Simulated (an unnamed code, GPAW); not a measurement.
## MnAuF3 (model structure): what the settings do to the optical spectrum

Settings are changed, step by step, from a base run on MnAuF3 (model structure). The structure is a model built here, which may or may not match a known phase. It was built so: All Ag replaced by Au and Zn replaced by Mn in the Pm-3m structure of ZnAgF3. The cell is first relaxed with the unnamed code.

Program: GPAW 26.7.0. Level of theory: DFT, revPBE, plane-wave PAW (GPAW data sets), scalar-relativistic, RPA, optical limit. Results are calculated unless marked as measured.

This is a report of a sequence of runs, with most program output left out.

## 1. The starting structure

Symmetry: Pm-3m, No. 221, cubic system. Conventional cell: a = 3.954 Å, b = 3.954 Å, c = 3.954 Å, α = 90.00°, β = 90.00°, γ = 90.00°. Nearest to Au lie 12 F at 2.80 Å. Mn has 6 F at 1.98 Å nearest. Nearest to F lie 2 Mn at 1.98 Å. All Ag replaced by Au and Zn replaced by Mn in the Pm-3m structure of ZnAgF3. Farther neighbours and most contacts between anions are not listed.

Coordinates:

```cif
data_structure
_symmetry_space_group_name_H-M 'Pm-3m'
_symmetry_Int_Tables_number 221
_cell_length_a 3.9539
_cell_length_b 3.9539
_cell_length_c 3.9539
_cell_angle_alpha 90.000
_cell_angle_beta 90.000
_cell_angle_gamma 90.000
_cell_volume 61.81
loop_
_atom_site_label
_atom_site_type_symbol
_atom_site_symmetry_multiplicity
_atom_site_Wyckoff_symbol
_atom_site_fract_x
_atom_site_fract_y
_atom_site_fract_z
_atom_site_occupancy
Au1 Au 1 a 0.00000 0.00000 0.00000 1
Mn1 Mn 1 b 0.50000 0.50000 0.50000 1
F1 F 3 c 0.50000 0.00000 0.50000 1
```

## 2. Relaxation

Spectra hang on bond lengths, so the cell is first brought to its minimum.

This step: DFT, revPBE, plane-wave PAW, default files, scalar-relativistic, relaxation (unnamed code).

input.yaml reads:

```yaml
crystal:
  lattice:
    - [3.95394521, 0.0, 0.0]
    - [0.0, 3.95394521, 0.0]
    - [0.0, 0.0, 3.95394521]
  atoms:
    - { symbol: Au, position: [0.0, 0.0, 0.0] }
    - { symbol: Mn, position: [0.5, 0.5, 0.5], spin: 4.0 }
    - { symbol: F, position: [0.5, 0.0, 0.5] }
    - { symbol: F, position: [0.0, 0.5, 0.5] }
    - { symbol: F, position: [0.5, 0.5, 0.0] }
magnetization:
  spin_polarized: true
kpoints:
  mp_grid: { grid: [6, 6, 6] }
scf:
  occupations: { method: fermi_dirac, width: 0.05 }
hamiltonian:
  xc: revpbe
output:
  forces: true
  stress: true
relax:
  f_tol: 0.02
  max_steps: 50
  cell: {}
```

On the command line:

```console
> dft run input.yaml --threads 1 --pin off --max-ram 4096MiB --backend cpu --events-out ev --progress --plain --runs-dir out
```

It took 44 s on 1 thread of Arm Neoverse V2, shared host; peak memory 0.41 GiB.

The steps of the relaxation:

```csv
step,energy less that of the first step (eV),largest force component (eV/Å),pressure (GPa),volume (Å³)
1,0.0000,0.0000,18.27,61.81
2,-0.4350,0.0000,5.28,68.27
3,-0.4815,0.0000,0.75,71.30
4,-0.4812,0.0000,0.03,71.83
5*,-0.5655,0.0000,1.99,71.83
6,-0.5719,0.0000,0.49,73.31
7,-0.5707,0.0000,0.00,73.84
8*,-0.5780,0.0000,0.03,73.84
```

Relaxation steps marked * repeat the geometry before them on a plane-wave basis chosen anew for their cell, so energy and pressure can jump there.

Forces are held to the 48 operations that the run works with; a distortion that breaks them can't arise in this run.

```
conventional cell, symmetrised  before  after   change
                         a (Å)   3.954  4.195   +6.1 %
                         b (Å)   3.954  4.195   +6.1 %
                         c (Å)   3.954  4.195   +6.1 %
              volume (Å³/atom)   12.36  14.77  +19.4 %
```

The relaxed structure:

```xyz
5
Lattice="4.1952 0.0000 0.0000 0.0000 4.1952 0.0000 0.0000 0.0000 4.1952" Properties=species:S:1:pos:R:3 pbc="T T T"
Au    0.0000    0.0000    0.0000
Mn    2.0976    2.0976    2.0976
F     2.0976    0.0000    2.0976
F     0.0000    2.0976    2.0976
F     2.0976    2.0976    0.0000
```

The relaxation ends with a pressure of 0.03 GPa.

## 3. Ground state

The self-consistent density comes first; it also tells whether there is a gap, which decides the occupations and the need for a Drude term.

This step: DFT, revPBE, plane-wave PAW (GPAW data sets), scalar-relativistic, ground state (GPAW 26.7.0).

gs.py reads:

```python
from ase import Atoms
from ase.dft.bandgap import bandgap
from gpaw import GPAW, PW, FermiDirac

atoms = Atoms(['Au', 'Mn', 'F', 'F', 'F'],
              cell=[[4.195218185400, 0.000000000000, 0.000000000000],
                    [0.000000000000, 4.195218185400, 0.000000000000],
                    [0.000000000000, 0.000000000000, 4.195218185400]],
              scaled_positions=[[1.000000000000, 1.000000000000, 0.000000000000],
                                [0.500000000000, 0.500000000000, 0.500000000000],
                                [0.500000000000, 0.000000000000, 0.500000000000],
                                [1.000000000000, 0.500000000000, 0.500000000000],
                                [0.500000000000, 0.500000000000, 0.000000000000]],
              pbc=[True, True, True])
atoms.set_initial_magnetic_moments([0.0, 4.0, 0.0, 0.0, 0.0])
atoms.calc = GPAW(mode=PW(400), xc='revPBE', kpts={'size': (5, 5, 5), 'gamma': True},
                  occupations=FermiDirac(0.05), maxiter=150, txt='gs.txt')
print('energy (eV)', atoms.get_potential_energy())
print('Fermi level (eV)', atoms.calc.get_fermi_level())
print('valence electrons', atoms.calc.get_number_of_electrons())
print('gap (eV)', bandgap(atoms.calc, output=None)[0])
print('direct gap (eV)', bandgap(atoms.calc, direct=True, output=None)[0])
print('moments', atoms.get_magnetic_moments().round(3).tolist())
atoms.calc.write('gs.gpw')
```

On the command line:

```console
> OMP_NUM_THREADS=1 python gs.py
```

This step gave:

| Item | Value |
| --- | --- |
| energy | -20.71 eV |
| Fermi energy | 3.758 eV |
| electrons | 47 |
| site moments | 0.009, 4.274, 0.041, 0.041, 0.041 μB |

There are states at the Fermi level within the smearing, so the occupations stay smeared and the carriers get a Drude term.

## 4. Bands for the response

At the fixed density, many empty bands are solved on the mesh of the response, since the spectrum sums over them.

This step: DFT, revPBE, plane-wave PAW (GPAW data sets), scalar-relativistic, bands at fixed density (GPAW 26.7.0).

nscf.py reads:

```python
from ase.dft.bandgap import bandgap
from gpaw import GPAW, FermiDirac

calc = GPAW('gs.gpw').fixed_density(kpts={'size': (8, 8, 8), 'gamma': True}, nbands=56, convergence={'bands': 50},
                                    occupations=FermiDirac(0.05), txt='nscf.txt')
print('gap (eV)', bandgap(calc, output=None)[0])
print('direct gap (eV)', bandgap(calc, direct=True, output=None)[0])
print('top band over the Fermi level (eV)', min(calc.get_eigenvalues(kpt=k)[49] for k in range(len(calc.get_ibz_k_points()))) - calc.get_fermi_level())
calc.write('full.gpw', mode='all')
```

On the command line:

```console
> OMP_NUM_THREADS=1 python nscf.py
```

## 5. Dielectric function, RPA

Local fields let the induced charge screen the field inside the cell, which as a rule lowers ε, most along directions where the density is uneven.

This step: DFT, revPBE, plane-wave PAW (GPAW data sets), scalar-relativistic, RPA, optical limit (GPAW 26.7.0).

df.py reads:

```python
from gpaw.response.df import DielectricFunction

df = DielectricFunction('full.gpw', frequencies={'type': 'nonlinear', 'domega0': 0.03, 'omega2': 8},
                        ecut=30,
                        eta=0.1,
                        nbands=50,
                        rate=0.03,
                        txt='df.txt')
for direction in ['x']:
    df.get_dielectric_function(xc='RPA', direction=direction, filename=f'df_{direction}.csv')
```

On the command line:

```console
> OMP_NUM_THREADS=1 python df.py
```

Read-outs, printed or worked out from the files:

```
centre of weight of the strongest loss peak in the window : 1.392 eV
```

Sum at mesh points, not converged in k. Table of Im ε, E ∥ x by photon energy; read off at these points:

photon energy (eV), Im ε, E ∥ x and a bar:
```
     0.50        3.6 ##############################
     1.00        1.1 ########
     1.50        0.5 ###
     2.00        0.8 ######
     2.50        1.5 ###########
     2.82        1.6 ############
     3.00        1.0 #######
     3.50        0.2 
     4.00        0.5 ###
     4.50        0.7 ####
     5.00        1.4 ##########
     5.50        1.7 #############
     6.00        2.0 ###############
     6.28        3.6 #############################
     6.50        3.1 ##########################
     7.00        2.1 #################
     7.50        1.5 ###########
     8.00        1.7 #############
     8.33        2.2 ##################
     8.50        2.0 ###############
     9.00        1.6 #############
     9.50        1.5 ############
    10.00        1.8 ##############
    10.50        2.1 ################
    10.81        2.3 ##################
    11.00        2.2 #################
    11.50        1.1 ########
    11.87        1.3 ##########
    12.00        1.1 ########
    12.50        0.7 ####
    13.00        0.7 #####
    13.50        0.9 ######
    14.00        1.1 ########
    14.50        1.0 #######
    15.00        0.8 #####
    15.50        0.8 #####
    16.00        0.6 ####
    16.50        0.7 #####
    17.00        0.7 #####
    17.50        0.9 ######
    18.00        0.8 ######
    18.50        0.9 ######
    19.00        0.9 ######
    19.50        0.8 ######
```

The most distinct maxima of the Im ε, E ∥ x lie at 2.82, 6.28, 8.33, 10.81 and 13.95 eV, the highest at 6.28 eV. 

## 6. Fewer bands

Transitions reach only as high as the empty bands summed, and the bands left out also lower the static response.

Edit df.py of step 5 so:

```diff
@@ -5,3 +5,3 @@
                         eta=0.1,
-                        nbands=50,
+                        nbands=32,
                         rate=0.03,
```

On the command line:

```console
> OMP_NUM_THREADS=1 python df.py
```

Numbers from this step:

| Property | Result |
| --- | --- |
| centre of weight of the strongest loss peak in the window | 1.458 eV |

The runs together. The Im ε by photon energy; read off at these points:

| photon energy (eV) | base run | fewer bands |
| --- | --- | --- |
| 1.0 | 1.11 | 1.10 |
| 2.0 | 0.839 | 0.839 |
| 2.8 | 1.55 | 1.55 |
| 3.0 | 0.989 | 0.990 |
| 4.0 | 0.479 | 0.479 |
| 5.0 | 1.37 | 1.38 |
| 6.0 | 1.95 | 1.97 |
| 6.3 | 3.56 | 3.58 |
| 7.0 | 2.13 | 2.11 |
| 8.0 | 1.72 | - |
| 8.3 | 2.22 | - |
| 9.0 | 1.64 | - |
| 10.0 | 1.84 | - |
| 10.8 | 2.29 | - |
| 11.0 | 2.16 | - |
| 11.9 | 1.28 | - |
| 12.0 | 1.13 | - |
| 13.0 | 0.721 | - |
| 14.0 | 1.06 | - |
| 15.0 | 0.778 | - |
| 16.0 | 0.633 | - |
| 17.0 | 0.750 | - |
| 18.0 | 0.817 | - |
| 19.0 | 0.917 | - |

The centre of weight of the strongest loss peak goes from 1.39 to 1.46 eV.

The most distinct maxima of the Im ε (base run) lie at 2.82, 6.28, 8.33, 10.81 and 13.95 eV, the highest at 6.28 eV. 

## 7. Tetrahedron sum

Another way to do the sum over the zone.

Edit df.py of step 6 so:

```diff
@@ -5,3 +5,4 @@
                         eta=0.1,
-                        nbands=32,
+                        nbands=50,
+                        integrationmode='tetrahedron integration',
                         rate=0.03,
```

On the command line:

```console
> OMP_NUM_THREADS=1 python df.py
```

Numbers from this step:

```
centre of weight of the strongest loss peak in the window : 1.639 eV
```

The tetrahedron sum gives smoother curves; where it departs from the point sum, at least one of the two isn't converged on this mesh.

The Im ε has structure finer than the step of the table below, so its rows give means over 0.5 eV, whole bins alone (the curve runs from 0.305 to 19.9 eV). Peaks (eV: height): base run 2.82: 1.56, 6.28: 3.59, 8.33: 2.23, 10.81: 2.29, 13.95: 1.07; tetrahedron sum 2.66: 1.70, 6.33: 3.12, 8.21: 2.36, 10.88: 2.47, 14.13: 1.06.

The runs together. Table of Im ε by photon energy; means over each step:

```
photon energy (eV)  base run  tetrahedron sum
               1.0      1.12             1.45
               1.5     0.533            0.610
               2.0     0.761            0.709
               2.5      1.37             1.47
               3.0     0.992            0.946
               3.5     0.209            0.209
               4.0     0.440            0.500
               4.5     0.781            0.763
               5.0      1.46             1.58
               5.5      1.69             1.65
               6.0      2.18             2.09
               6.5      3.23             3.03
               7.0      2.15             2.12
               7.5      1.55             1.56
               8.0      1.75             1.76
               8.5      2.05             2.00
               9.0      1.66             1.70
               9.5      1.58             1.70
              10.0      1.86             1.83
              10.5      2.09             2.20
              11.0      2.08             2.07
              11.5      1.14             1.14
              12.0      1.08             1.05
              12.5     0.671            0.673
              13.0     0.714            0.711
              13.5     0.885            0.893
              14.0      1.03             1.02
              14.5     0.986            0.982
              15.0     0.803            0.793
              15.5     0.767            0.752
              16.0     0.685            0.661
              16.5     0.709            0.704
              17.0     0.754            0.774
              17.5     0.843            0.833
              18.0     0.840            0.848
              18.5     0.905            0.920
              19.0     0.906            0.863
              19.5     0.851            0.846
```

The centre of weight of the strongest loss peak goes from 1.39 to 1.64 eV.

## 8. The ladder

The runs compared:

| no. | run | centre of weight of the strongest loss peak in the window (eV) |
| --- | --- | --- |
| 1 | dielectric function, RPA | 1.392 |
| 2 | fewer bands | 1.458 |
| 3 | tetrahedron sum | 1.639 |

## 9. Results

```yaml
centre_of_weight_of_the_strongest_loss_peak_in_the_window_first_axis: 1.39 eV
```

The centre of weight of the loss peak moves most in “tetrahedron sum” (+18 %) and “fewer bands” (+5 %). The carriers' damping of 0.03 eV is typed, not computed; it shapes the response at the lowest energies. Spin-orbit coupling is left out although heavy atoms are present. The magnetic state comes from one start and need not be the lowest. The cell grew by 19 % in the relaxation, which can come from the guessed start or, where layers or molecules are weakly bound, from the missing dispersion term; a larger cell lowers ε. In this version of GPAW the matrix elements of the optical limit are incomplete, which can lower ε − 1 by up to a tenth where first-row anions or d states rule, and shift it by more in d metals. GPAW's carrier term has the form −ωp²/(ω + i·rate)², which damps like twice the rate and fails at low energy, so the curves leave the lowest energies out. In the base run the sum runs over mesh points 0.19 Å⁻¹ apart with no interpolation, so peaks are partly noise of the mesh, and the Drude plasma energy, a sum over the Fermi surface, isn't converged.

[Machine, clock and banner lines and Python warnings are left out of the logs.]

[Logs are printed without paths, hosts, clocks, repeated set-up lines and the standing remarks that a program may print on its own settings, such as how far it seeks lower states.]

[Hosts, paths, dates, database ids (printed as entryN), source tags and the programs' standing remarks are cut or masked in the printed files.]
